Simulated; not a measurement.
# In2O3 (R-3c): In_i (4-fold void), q = +2, part 2 of 2

How does the lattice of In2O3 (R-3c) respond to In_i (4-fold void) at charge +2, and which states lie at the filling edge? The model is a cell of 80 host atoms with 1 In put in.

Plane-wave PAW DFT, r2SCAN; relaxation and single points of a defect supercell at fixed charge in a uniform background.

So far: The structure; Relaxing the atoms, r2SCAN.

### Step 3. Single point

Level of this step: plane-wave PAW DFT, r2SCAN; single point of a charged defect supercell on the structure relaxed with r2SCAN; PAW set soft_1.

The relaxed structure is kept and the sampling changed to a 2×2×2 shifted mesh. This run also reports how far each state near the gap is spread, and the spin density at the nuclei.

The sampling is now a 2×2×2 shifted mesh.

qp2_M1.point/input.yaml

```yaml
crystal:
  checkpoint: "../qp2_M1.relax.run"
  host: checkpoint
total_charge: 2
basis:
  ecutwfc: 500
  xc_grid: 2
hamiltonian:
  xc: r2scan
  pseudopotentials: { kind: paw, paw: { folder: soft_1 } }
kpoints:
  mp_grid: { grid: [2, 2, 2], shift: [0.5, 0.5, 0.5] }
magnetization:
  spin_polarized: true
  initial_magnetization: 1
  spin_locking: { lock_magnetization: hard }
scf:
  occupations: { method: fermi_dirac, width: 0.01 }
  max_iter: 100
output:
  forces: true
  eigenvalues: true
  charged_corrections:
    epsilon: [5.22, 5.22, 4.98]
    static_epsilon: [12.14, 12.14, 15.15]
    defect_position: [0.232823, 0.310221, 0.176441]
  eigenstates: { localisation: true }
  populations: true
  efg: {}
checkpoint:
  read: "../qp2_M1.relax.run"
  write: "../qp2_M1.point.run"
  compress: false
  write_wavefunctions: false
  write_every: 100000
```

On the command line:

```sh
dft run input.yaml --threads 4 --pin off --max-ram 15073MiB --backend cpu --events-out ev --progress --plain --runs-dir out
```

Numbers of over 12 decimals in the logs are rounded to 6 here.

The program printed:

```text
[...]
crystal.checkpoint: the structure is that of <dir>, a `relax` run, at its step 7: its result, under r2scan at a charge of 2 e; 81 atoms read, 0 with a starting moment; crystal.structure_sha256 for this input is
In: output.efg is read without spin–orbit coupling, which moves field gradients at and beside such atoms by some per cent and up to a factor of two; PAW files take it under magnetization.noncollinear and magnetization.spin_orbit
[...]
Crystal: 81 atoms, lattice volume = 1020.616 Å³
Basis set: ecut = 500 eV, 25859 PW (Γ), exchange–correlation on 180×180×180 points (8 copies of the dense FFT grid, shifted against one another)
Bands: 439, of which v1, the nominal top of the filled ones, is band 358 counted from 1 (357 counted from 0)
Symmetry: 1 space group operations
[...]
k-points: 4 of 8 (time reversal used)
[...]
Stability of the state it starts from, as read at its close in the collinear treatment: not read, because the mixer in use, unlike msr1, does not test its closes by its own steps (another_mixer); its run was given moments
Starting moments: Σ|m| = 1 μB on 81 of 81 sites; this step starts from the density that it was given
[...]
SCF iter   9: F=-212524.921478 eV  HF=-212524.921478 eV  |F-HF|=1.40e-8  |Δ(HF+E_count)|=   4.41e-8  Δρ=9.69e-7 (↑9.69e-7 ↓9.65e-7)  dr2=2.61e-8  dr2_τ=2.59e-10  dr2_m=2.25e-10  M=1.000 μB ∫|m|=1.058 μB  ethr=1.07e-11  ⟨swp⟩=3.0  Hψ=6836  notcnv=0
SCF 1 converged in 9 iterations: F = -212524.921478 eV  dr2 = 2.61e-8
[...]
this state was not tested for a lower state beside it, because the mixer in use, unlike msr1, does not test its closes by its own steps (another_mixer; see scf.mixing.algorithm and scf.lower_state_search)
SCF converged after 9 iterations
Magnetization: 1.0000 μB (358.0000 up, 357.0000 down)
Absolute magnetization: 1.0347 μB (∫|ρ↑−ρ↓|, with the PAW one-centre terms)
[...]
Per-site moments (μB) at R_I (Å): [(0.0040724, 0.862904), (0.00364664, 0.856071), (0.00408114, 0.862787), [... 78 left out ...]
Free energy (F): -212524.921478 eV
[...]
Internal energy: -212524.921478 eV  (E = F + TS)
E sigma→0 (E₀):  -212524.921478 eV
Fermi energy:    11.420061 (↑ 12.193816, ↓ 9.892670) eV
[...]
--- Forces (eV/Å), atoms counted from 1 ---
  atom   1  In     0.00195956     0.00236801    -0.01350887
  atom   2  In    -0.00293827    -0.00214734    -0.01785392
  atom   3  In     0.00480491    -0.00979940     0.00886030
  [... 1 atom left out ...]
  atom   5  O     -0.04916942    -0.00419809     0.00053084
  atom   6  O      0.00927249     0.05360396    -0.00297395
  atom   7  O      0.03936734    -0.03854579     0.00069771
  atom   8  O      0.04690235     0.00714340     0.00874891
  atom   9  O     -0.04567214     0.03973926    -0.00538098
  atom  10  O     -0.00906471    -0.05369344    -0.00001499
  [... 1 atom left out ...]
  atom  12  In    -0.00241037    -0.02886103    -0.00267494
  [... 11 atoms left out ...]
  atom  24  In     0.02231659    -0.03124848     0.01020404
  [... 56 atoms left out ...]
  atom  81  In     0.00425943    -0.00979019     0.00694700
  max |Σ_I F_I| component: 7.44e-4 eV/Å
--- PAW observables at the nuclei: V_zz in 10²¹ V/m², potentials from the cell's mean, atoms counted from 1 ---
  [... 4 lines on atoms farther from the defect left out ...]
  atom   3  In V_zz =    +0.561800   η = 0.2088   by run symmetry: allowed
            electrostatic potential = -7942.581570 V   contact ρ = 1198067.241680 e/Å³   contact ρ_s (e/Å³): all electrons +3.078697, valence +2.991902
  [... 2 lines on atoms farther from the defect left out ...]
  atom   5  O  V_zz =    -3.544733   η = 0.5982   by run symmetry: allowed
[...]
atom   6  O  V_zz =    -3.525012   η = 0.6063   by run symmetry: allowed
[...]
atom   7  O  V_zz =    -3.527473   η = 0.6147   by run symmetry: allowed
[...]
atom   8  O  V_zz =    -3.509950   η = 0.6083   by run symmetry: allowed
[...]
atom   9  O  V_zz =    -3.547481   η = 0.5991   by run symmetry: allowed
[...]
atom  10  O  V_zz =    -3.529017   η = 0.6103   by run symmetry: allowed
[...]
atom  12  In V_zz =    +7.067199   η = 0.8387   by run symmetry: allowed
[...]
atom  24  In V_zz =    +7.067110   η = 0.8383   by run symmetry: allowed
[...]
atom  81  In V_zz =    +0.348529   η = 0.1192   by run symmetry: allowed
[...]
F Makov-Payne    = n/a  (the rows are of the electrons' constant alone; dft place-levels tells what screens the charge)
[...]
--- Band table (eV; the first three rows and the last of 8) ---
[...]
[... further k-points left out ...]
--- Löwdin populations: 81 sites ---
  site symbol       q [e]    m [muB]
     0     In     11.7702     0.0186
     1     In     11.7326     0.0193
     2     In     11.7703     0.0187
  [... 1 atom left out ...]
     4      O      6.7675     0.0119
     5      O      6.7675     0.0119
     6      O      6.7676     0.0119
     7      O      6.7676     0.0118
     8      O      6.7676     0.0119
     9      O      6.7676     0.0118
  [... 1 atom left out ...]
    11     In     11.7405     0.0189
  [... 11 atoms left out ...]
    23     In     11.7406     0.0189
  [... 56 atoms left out ...]
    80     In     11.8072     0.0176
  spilling = 0.003644 (of n_electrons = 715.000000)
```

Wall time 9.7 min (4 threads of Arm Neoverse V2, shared host); peak memory 11 GiB; 36 min of CPU time.

Under r2SCAN at a 2×2×2 shifted mesh the largest force component on this structure is 0.05 eV/Å.

States next to the filling edge at the first k-point, on the run's own zero (eigenstates.tsv). The participation number counts the atoms that a state is spread over, of 81; bands count from 0.

```
spin  band  energy (eV)  occupation  participation  largest share on  share
down   351        8.736        1.00           30.9               O18   0.09
down   352        8.760        1.00           33.4               O70   0.06
down   353        8.760        1.00           33.3               O35   0.06
down   354        8.787        1.00           41.9               O79   0.04
down   355        8.832        1.00           27.3               O15   0.08
down   356        8.832        1.00           27.3               O49   0.08
down   357       10.940        0.00           80.3               In2   0.01
down   358       12.774        0.00           79.0               In2   0.02
down   359       13.868        0.00           49.4              In81   0.05
down   360       14.099        0.00           54.3              In24   0.05
down   361       14.100        0.00           54.4              In12   0.05
  up   352        8.743        1.00           33.4               O70   0.06
  up   353        8.744        1.00           33.3               O35   0.06
  up   354        8.771        1.00           41.8               O79   0.04
  up   355        8.814        1.00           27.3               O15   0.09
  up   356        8.815        1.00           27.3               O49   0.09
  up   357       10.903        1.00           80.2               In2   0.01
  up   358       12.739        0.00           78.9               In2   0.02
  up   359       13.823        0.00           49.1              In81   0.05
  up   360       14.062        0.00           53.8              In24   0.05
  up   361       14.063        0.00           53.8              In12   0.05
  up   362       14.205        0.00           52.5               In3   0.05
```

Valence electrons by atom (Löwdin), nearest atoms first, with the excess over far atoms of the same element, which can also hold differences between inequivalent host sites (the log counts sites from 0):

```
atom  distance from the centre (Å)  electrons  excess
In81                          0.78     11.807   0.076
  O5                          1.80      6.767  -0.005
  O6                          1.84      6.768  -0.005
  O9                          1.86      6.768  -0.005
 In3                          2.47     11.770   0.039
In24                          2.61     11.741   0.009
  O7                          2.68      6.768  -0.005
 O10                          2.69      6.768  -0.005
```

The atoms' spheres hold 0.52 of the 1 μB, none over 0.02 μB.

Contact couplings A = (2/3) μ0 ge μB gN μN ρs / (2S h), for each element's most abundant magnetic isotope:

```
atom  isotope  distance from the centre (Å)  contact spin density (e/Å³)  A (MHz)
In81    115In                          0.78                         3.55    517.7
 In3    115In                          2.47                         3.08    449.5
 In1    115In                          3.03                         3.07    448.2
In24    115In                          2.61                         2.86    417.6
In12    115In                          2.77                         2.86    417.1
In42    115In                          3.34                         2.85    416.7
In44    115In                          3.39                         2.85    416.5
In14    115In                          3.87                         2.84    415.3
In22    115In                          3.97                         2.84    414.9
 In2    115In                          5.86                         2.74    400.6
```

### Step 4. Results

| Item | Value |
| --- | --- |
| charge | +2 |
| total moment | 1.00 μB, locked in the input |
| energy gained in the first finished relaxation of this state as set up | 12.61 eV, from the start as set up |
| largest displacement from the places given at the start | 0.78 Å |
| neighbours of In81 | O 2.17, O 2.17, O 2.17, O 2.17, O 2.17, O 2.17 Å |
| states at the filling edge | highest filled above lowest empty |

**Reading.** At charge +2 the cell relaxes by 12.61 eV from its start (a figure that depends in part on that start) in its first finished relaxation; after the last one (r2SCAN) atoms stand up to 0.78 Å from the places given at the start. The energy fell by 12.609 eV from the randomly displaced start; against the sites as typed, In81 ends farthest off, by 0.78 Å, once the mean shift is taken out. In81 ends 0.78 Å from where it was put, so the defect's name tells the start alone. Under r2SCAN at a 2×2×2 shifted mesh, the highest filled level lies above the lowest empty one, over k-points or spin channels, under a smearing of 0.01 eV. Under r2SCAN the spin or a carrier reads as spread out; as far as it is, those hyperfine couplings shrink as the cell grows and aren't those of a centre alone. Limits: r2SCAN makes the gap too small and tends to spread out bound carriers; spin–orbit coupling, which can matter with heavy atoms, is left out.

[Logs are printed without paths, hosts, clocks, repeated set-up lines and the standing remarks that a program may print on its own settings, such as how far it seeks lower states.]

[Hosts, paths, dates, database ids (printed as entryN), source tags and the programs' standing remarks are cut or masked in the printed files.]

[A defect's name tells the site on which it was built; relaxed atoms can leave that site.]

[For some hosts the program warned that the k-mesh of the response run may be too coarse for force constants and the static dielectric constant; such warnings are not shown here.]
